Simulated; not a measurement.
## Quasiparticle gap of CsPb2Cl5 (I4/mcm)

Wanted: the gap of CsPb2Cl5 (I4/mcm) with a many-body correction, and the time that it takes.

Program: an electronic-structure code. Level of theory: LDA, then G0W0 on it, plane waves, PAW. Results are calculated unless marked as measured.

### Step 1. Set-up

The structure is tetragonal, space group I4/mcm (No. 140). Conventional cell: a = 8.107 Å, b = 8.107 Å, c = 14.698 Å, α = 90.00°, β = 90.00°, γ = 90.00°. Cs has 10 Cl at 3.57 to 3.67 Å nearest. Nearest to Pb lie 8 Cl at 2.74 to 3.21 Å. Nearest to Cl lie 3 Pb at 2.74 to 3.21 Å and 2 Cs at 3.57 Å. Nearest to Cl lie 4 Pb at 3.02 Å and 2 Cs at 3.67 Å. Farther neighbours and most contacts between anions are not listed.

The cell and positions come from the Crystallography Open Database and are kept as given unless a step says otherwise. Spin-orbit coupling is left out unless a step names it. The default PAW set here is soft_2. Its files were made with PBE.

### Step 2. Bands along the symmetry lines

Levels along a band path and on the mesh show where this functional puts the band edges.

This step: DFT, LDA, plane waves, PAW.

Contents of input.yaml:

```yaml
crystal:
  lattice:
    - [-4.0535, 4.0535, 7.349]
    - [4.0535, -4.0535, 7.349]
    - [4.0535, 4.0535, -7.349]
  atoms:
    - { symbol: Cs, position: [0.25, 0.25, 0.0] }
    - { symbol: Cs, position: [0.75, 0.75, 0.0] }
    - { symbol: Pb, position: [0.33162, 0.16838, 0.5] }
    - { symbol: Pb, position: [0.16838, 0.66838, 0.83676] }
    - { symbol: Pb, position: [0.66838, 0.83162, 0.5] }
    - { symbol: Pb, position: [0.83162, 0.33162, 0.16324] }
    - { symbol: Cl, position: [0.2805, 0.4707, 0.5] }
    - { symbol: Cl, position: [0.4707, 0.9707, 0.1902] }
    - { symbol: Cl, position: [0.9707, 0.7805, 0.5] }
    - { symbol: Cl, position: [0.7805, 0.2805, 0.8098] }
    - { symbol: Cl, position: [0.2195, 0.7195, 0.1902] }
    - { symbol: Cl, position: [0.0293, 0.2195, 0.5] }
    - { symbol: Cl, position: [0.5293, 0.0293, 0.8098] }
    - { symbol: Cl, position: [0.7195, 0.5293, 0.5] }
    - { symbol: Cl, position: [0.0, 0.0, 0.0] }
    - { symbol: Cl, position: [0.5, 0.5, 0.0] }
kpoints:
  mp_grid: { grid: [4, 4, 4] }
  band_path:
    path:
      - [[0.0, 0.0, 0.0], [0.0, 0.0, 0.5], [0.25, 0.25, 0.25], [0.0, 0.5, 0.0], [0.0, 0.0, 0.0], [0.5, 0.5, -0.5], [0.32605782, 0.67394218, -0.32605782]]
      - [[-0.32605782, 0.32605782, 0.32605782], [0.0, 0.0, 0.0]]
      - [[0.0, 0.0, 0.5], [-0.15211564, 0.15211564, 0.5]]
      - [[0.5, 0.5, -0.15211564], [0.5, 0.5, -0.5]]
    npoints: 10
hamiltonian:
  xc: lda
scf:
  occupations: { method: fermi_dirac, width: 0.02 }
  n_extra_bands: 9
output:
  eigenvalues: true
  write_density: true
  write_potential: true
  elf: true
  volumetric_format: npy
```

On the command line:

```
> dft run input.yaml --threads 3 --pin off --max-ram 92160MiB --backend cuda --events-out ev --progress --plain --runs-dir out --devices 1 --max-vram 13GiB  # rebuilt from the run's record
```

Numbers of over 12 decimals in the logs are rounded to 6 here.

The program printed:

```text
scf.n_extra_bands = 9 over 72 filled bands (N_el = 144.0): the run solves 81 bands
GPUs: using 1 of 1 available (devices: 1).
Engine: dft, x86_64-unknown-linux-gnu
Pseudopotentials: kind: paw
Pseudopotential: Cs, paw, valence charge 9, recommended cutoff 420 eV (normal), Cs.paw
Pseudopotential: Pb, paw, valence charge 14, recommended cutoff 420 eV (normal), Pb.paw
Pseudopotential: Cl, paw, valence charge 7, recommended cutoff 420 eV (normal), Cl.paw
Functional definition: SPW92
  exchange = slater_x
  correlation = pw_c
device memory: the entry about to start is reckoned to put 6.9 GiB on a device that reports 58.1 GiB free (of which the cap on the GPU budget leaves the run 13.0 GiB)
GPU FFT provider: cuFFT
GPU libraries: cuBLAS 13.8.2, cuFFT 12.4.0, cuSOLVER 12.3.4
Crystal: 16 atoms, lattice volume = 483.002 Å³
Basis set: ecut = 420 eV, 9485 PW (Γ)
Bands: 81, of which v1, the nominal top of the filled ones, is band 72 counted from 1 (71 counted from 0)
Symmetry: 16 space group operations
Space group: I4/mcm (ITA 140), of the structure as read, at distance tolerance 7.8e-5 Å
k-points: 13 of 64
Non-local potential: Cs, projectors of the file, l = 0: 3, l = 1: 2, l = 2: 2, l = 3: 2
Non-local potential: Pb, projectors of the file, l = 0: 2, l = 1: 2, l = 2: 2, l = 3: 2
Non-local potential: Cl, projectors of the file, l = 0: 2, l = 1: 2, l = 2: 2
PAW form: soft (Blöchl's): semilocal exchange-correlation on the pseudo side does not see the compensation charge
PAW frozen core: Cs, regenerated for the run's functional, and the local potential with it (the file was generated under x = pbe(κ = 0.804, μ = 0.219515), c = pbe(β = 0.066725))
PAW frozen core: Pb, regenerated for the run's functional, and the local potential with it (the file was generated under x = pbe(κ = 0.804, μ = 0.219515), c = pbe(β = 0.066725))
PAW frozen core: Cl, regenerated for the run's functional, and the local potential with it (the file was generated under x = pbe(κ = 0.804, μ = 0.219515), c = pbe(β = 0.066725))
PAW one-centre angular grid: Cs, 194 points (default); XC on 64 Gauss nodes
PAW one-centre angular grid: Pb, 590 points (default); XC on 64 Gauss nodes
PAW one-centre angular grid: Cl, 110 points (default); XC on 64 Gauss nodes
Initial density: superposition of atomic densities (neutral atoms: chi_scale 0, normalization atom), corrected by the library's trained network
Initial wavefunctions: pseudopotential atomic-orbital guess
GPU buffer pool allocated for 262144 grid points (all kernels)
GPU transforms: local potential and band sums: pruned to the plane-wave sphere, on 64×64×64
Functional: x = slater, c = lda
SCF iter   1: F=—  HF=-67881.797988 eV  |F-HF|=—  |Δ(HF+E_count)|=         —  Δρ=6.31e-3  dr2=2.36e-1  ethr=1.77e-3  ⟨swp⟩=8.6  Hψ=5049  notcnv=0
preconditioner: auto → Resta (q_TF=auto, 2.230 Å⁻¹)  ε∞=3.6  [insulator: Δε(μ)=3.475 eV  Ē_g=12.499 eV  σ=0.020 eV  W_gap=1.00  n_scr=88 (ndim 8)  ℏωp=20.3 eV  f_vac=0.077  D(μ)=0.00/eV (n_scr^D=0)  ε∞_Penn≈3.6]
SCF iter   2: F=—  HF=-67881.732935 eV  |F-HF|=—  |Δ(HF+E_count)|=   6.51e-2  Δρ=2.86e-3  dr2=3.21e-2  ethr=1.64e-4  ⟨swp⟩=2.2  Hψ=2272  notcnv=0  defer=30
SCF iter   3: F=—  HF=-67881.723706 eV  |F-HF|=—  |Δ(HF+E_count)|=   9.23e-3  Δρ=7.73e-4  dr2=2.83e-3  ethr=2.23e-5  ⟨swp⟩=2.3  Hψ=1687  notcnv=0  defer=30
SCF iter   4: F=—  HF=-67881.723178 eV  |F-HF|=—  |Δ(HF+E_count)|=   5.27e-4  Δρ=1.29e-4  dr2=1.20e-4  ethr=1.97e-6  ⟨swp⟩=2.3  Hψ=1529  notcnv=0  defer=30
SCF iter   5: F=—  HF=-67881.723253 eV  |F-HF|=—  |Δ(HF+E_count)|=   7.44e-5  Δρ=3.47e-5  dr2=8.27e-6  ethr=8.33e-8  ⟨swp⟩=2.0  Hψ=1906  notcnv=0  defer=30
SCF iter   6: F=—  HF=-67881.723519 eV  |F-HF|=—  |Δ(HF+E_count)|=   2.66e-4  Δρ=1.25e-5  dr2=1.23e-6  ethr=5.74e-9  ⟨swp⟩=2.0  Hψ=1773  notcnv=0  defer=30
SCF iter   7: F=-67881.723519 eV  HF=-67881.723519 eV  |F-HF|=7.64e-9  |Δ(HF+E_count)|=   1.02e-7  Δρ=2.84e-6  dr2=4.47e-8  ethr=6.94e-11  ⟨swp⟩=7.9  Hψ=4123  notcnv=0
SCF 1 converged in 7 iterations: F = -67881.723519 eV  dr2 = 4.47e-8
  greatest PAW one-centre occupation: 0.982 electrons in one spin orbital (limit 2), on the Pb atom at site 5 (counted from 0), in its partial waves of l = 2
device memory: the entry about to start is reckoned to put 5.8 GiB on a device that reports 52.5 GiB free (of which the cap on the GPU budget leaves the run 13.0 GiB)
NSCF: frozen V_eff on 94 k-points
SCF converged after 7 iterations
Free energy (F): -67881.723519 eV
Harris-Foulkes:  -67881.723519 eV  (|F-HF|=7.64e-9)
Internal energy: -67881.723519 eV  (E = F + TS)
E sigma→0 (E₀):  -67881.723519 eV
Fermi energy:    5.009538 eV
--- Per-component energies (eV) ---
  E_band       = -689.114534
  E_kinetic    = 3037.582631
  E_local      = -9219.550396  (includes V_loc(G=0)·N_el)
  E_nonlocal   = 1784.100359
  E_hartree    = 3530.990406
  E_xc         = -2281.385574
  E_vxc        = -2001.103117  (∫ρ·V_xc dr)
  E_paw        = -56455.144488  (= ΣΔE_a)
  E_vpaw       = -1352.132639  (= ΣTr[D̂ρ^β])
  E_aug_tail   = 0.001173  (compensation charges beyond the density's cutoff)
  E_ewald      = -8280.452805
  E_core_change = 2.135175  (= ΣΔE_core)
  E_smearing   = -0.000000  (= −TS)
  E_closure    = -0.000000  (closes the sum)
  Σ components = -67881.723519   (vs F -67881.723519, Δ=0.00e0)
--- Band table (eV; the first three rows and the last of 13) ---
  k-point 0: bands = [... 68 lower, 2.6607, 2.6728, 2.9403, 2.9403, 6.8191, 7.1620, 7.2695, 7.4374, ... 5 higher]
  k-point 1: bands = [... 68 lower, 2.6440, 2.8262, 2.9254, 3.1013, 6.9307, 7.2850, 7.3761, 7.7002, ... 5 higher]
  k-point 2: bands = [... 68 lower, 2.9297, 2.9498, 2.9747, 3.0652, 6.8774, 6.8953, 7.4850, 7.5310, ... 5 higher]
  k-point 12: bands = [... 68 lower, 2.7629, 2.8870, 2.9604, 2.9604, 6.7854, 6.8629, 7.0178, 7.4014, ... 5 higher]
```

Wall time 12 s (1 × NVIDIA H100 80GB HBM3 (shared by 6 runs) with 3 threads of AMD EPYC 7R13 (Zen 3), shared host); peak memory 1.2 GiB; 18 s of CPU time.

This step gave:

```yaml
filled_bands: 72
gap: 3.585 eV
valence_top_at: k = (-0.261, 0.261, 0.261)
conduction_bottom_at: M
least_direct_gap: 3.753 eV
```

Over mesh and path the gap is 3.585 eV, from k = (-0.261, 0.261, 0.261) to k = (0.500, 0.500, -0.500). The least direct gap found is 3.753 eV, at k = (0.000, 0.000, 0.350). On the 4×4×4 mesh alone the same run gives 3.587 eV, so that mesh misses an edge of LDA: 3.587 − 3.585 = +0.002 eV.

Electronic bands along the path, in eV, zero at the top of the highest nominally filled band:

```
     point  band 69  band 70  band 71  band 72  band 73  band 74  band 75  band 76
         Γ    -0.54    -0.53    -0.26    -0.26     3.62     3.96     4.07     4.24
   halfway    -0.56    -0.37    -0.27    -0.10     3.73     4.08     4.18     4.50
         X    -0.27    -0.25    -0.23    -0.13     3.68     3.70     4.28     4.33
   halfway    -0.26    -0.24    -0.21    -0.15     3.68     3.69     4.32     4.36
         P    -0.24    -0.24    -0.18    -0.18     3.69     3.69     4.38     4.38
   halfway    -0.44    -0.44    -0.07    -0.07     3.87     3.87     4.37     4.37
         N    -0.53    -0.53    -0.03    -0.03     4.24     4.24     4.31     4.31
   halfway    -0.48    -0.46    -0.22    -0.17     3.92     4.06     4.08     4.31
         Γ    -0.54    -0.53    -0.26    -0.26     3.62     3.96     4.07     4.24
   halfway    -0.47    -0.47    -0.25    -0.25     3.60     3.85     3.89     4.21
         M    -0.44    -0.31    -0.24    -0.24     3.59     3.66     3.82     4.20
   halfway    -0.48    -0.38    -0.14    -0.13     3.76     3.76     3.95     4.25
         S    -0.58    -0.42    -0.06    -0.02     4.02     4.12     4.23     4.37
jump to S0    -0.58    -0.42    -0.06    -0.02     4.02     4.12     4.23     4.37
   halfway    -0.52    -0.46    -0.15    -0.14     4.06     4.11     4.16     4.42
         Γ    -0.54    -0.53    -0.26    -0.26     3.62     3.96     4.07     4.24
 jump to X    -0.27    -0.25    -0.23    -0.13     3.68     3.70     4.28     4.33
   halfway    -0.37    -0.24    -0.20    -0.09     3.69     3.74     4.29     4.34
         R    -0.51    -0.24    -0.21    -0.03     3.73     3.87     4.18     4.50
 jump to G    -0.51    -0.24    -0.21    -0.03     3.73     3.87     4.18     4.50
   halfway    -0.51    -0.30    -0.24    -0.04     3.74     3.84     4.18     4.24
         M    -0.44    -0.31    -0.24    -0.24     3.59     3.66     3.82     4.20
```

Valence density in the ac plane of the conventional cell at fractional y = 0.155, with atoms of Pb and Cl within 0.2 Å of it. It is the smooth field of the valence electrons, not physical close to the nuclei.

Ten steps, logarithmic in the rise over the least value, from '0' (0.0 e/Å³) to '9' (7.1 e/Å³), each cell a mean:
```
22222122211236898642122
11112345553223455321111
00012466565311111111110
00012466665210000011110
21101234442100000000112
32110001100000000000123
32110000000001121100122
11110000000124555321011
00111100000246656531000
00111122211246666531000
11112356653223444321111
22113689985211111112222
22113589975211222212222
11111345542234555421111
00111111111246656531000
01111000000246666531000
21110000000023444310011
32210000000000111000123
32110011211000000000123
11001345553100000000111
00012466565310000011110
00012466665311122111110
11111234443224666421111
22222111111246999742122
```
Columns run along a (8.1 Å), rows up along c (14.7 Å), edges of the conventional cell, whose origin can differ from the input's. Atoms in or near the plane, at fractional coordinates: Pb at (0.67, 0.00), Pb at (0.33, 0.50), Cl at (0.35, 0.13), Cl at (0.65, 0.63), Cl at (0.35, 0.87), Cl at (0.65, 0.37).

Electrostatic potential energy in the ac plane of the conventional cell at fractional y = 0.155, with atoms of Pb and Cl within 0.2 Å of it. With pseudopotentials it is smooth inside the atoms' cores, unlike the true potential.

Values in eV, 13 rows by 16 columns, each cell a mean:
```
  8   7   6   6   5   2   4   7   3 -17 -25 -25 -11   5   8   9
  9   9   9   6 -22 -38 -33   0   9   8   7   7   8   9   9   9
  5   7   8   9   5  -2   2   8  10  10  10  10  10   9   7   5
  3   5   8   9  10  10  10  10  10   9   8   9   9   8   6   3
  8   9   9   9   9   9   9   9   6 -18 -32 -25   2   9   9   8
  9   9   8   3  -8 -14  -8   4   7  -3 -14  -8   5   7   8   9
  7   8   6 -11 -35 -28 -35  -9   6   9   8   7   6   5   6   7
  9   9   8   5  -2  -7  -2   6   6  -9 -21 -15   4   8   8   9
  8   8   9   9   9   9  10  10   7 -13 -26 -19   3   9   9   8
  2   5   8   9  10  10  10  10  10  10   9  10   9   8   6   3
  6   7   9   8   1  -9  -4   7  10  10  10  10  10   9   8   6
  9   9   9   6 -19 -35 -29   0   8   7   5   6   7   9   9   9
  7   7   6   6   6   6   7   7   2 -22 -28 -29 -15   4   8   8
```
Columns run along a (8.1 Å; values clipped at the 3rd and 97th percentile), rows up along c (14.7 Å), edges of the conventional cell, whose origin can differ from the input's. Atoms in or near the plane, at fractional coordinates: Pb at (0.67, 0.00), Pb at (0.33, 0.50), Cl at (0.35, 0.13), Cl at (0.65, 0.63), Cl at (0.35, 0.87), Cl at (0.65, 0.37).

(Part 1 of 3 ends here.)

[Paths, hosts, dates, memory and timing lines, banners, echoed tables and standing remarks are left out of the program output.]

[Logs are printed without paths, hosts, clocks, repeated set-up lines and the standing remarks that a program may print on its own settings, such as how far it seeks lower states.]

[Runs of the session that timed out or met a known fault of the program may be left out.]

[Cells called generated may have been cut or substituted from an entry of the Crystallography Open Database or the Materials Project.]

[Hosts, paths, dates, database ids (printed as entryN), source tags and the programs' standing remarks are cut or masked in the printed files.]

[Where an RPA ε∞ is given, it is that of the G0W0 mesh and is not shown converged in it. Names of k-points follow the symmetry that the program found, which can be lower than the space group named. Band edges on a path are those of the sampled points; other points can move an edge, and change direct to indirect where valleys lie close.]

[Hybrid gaps are those of their k-mesh and are not shown converged in it.]
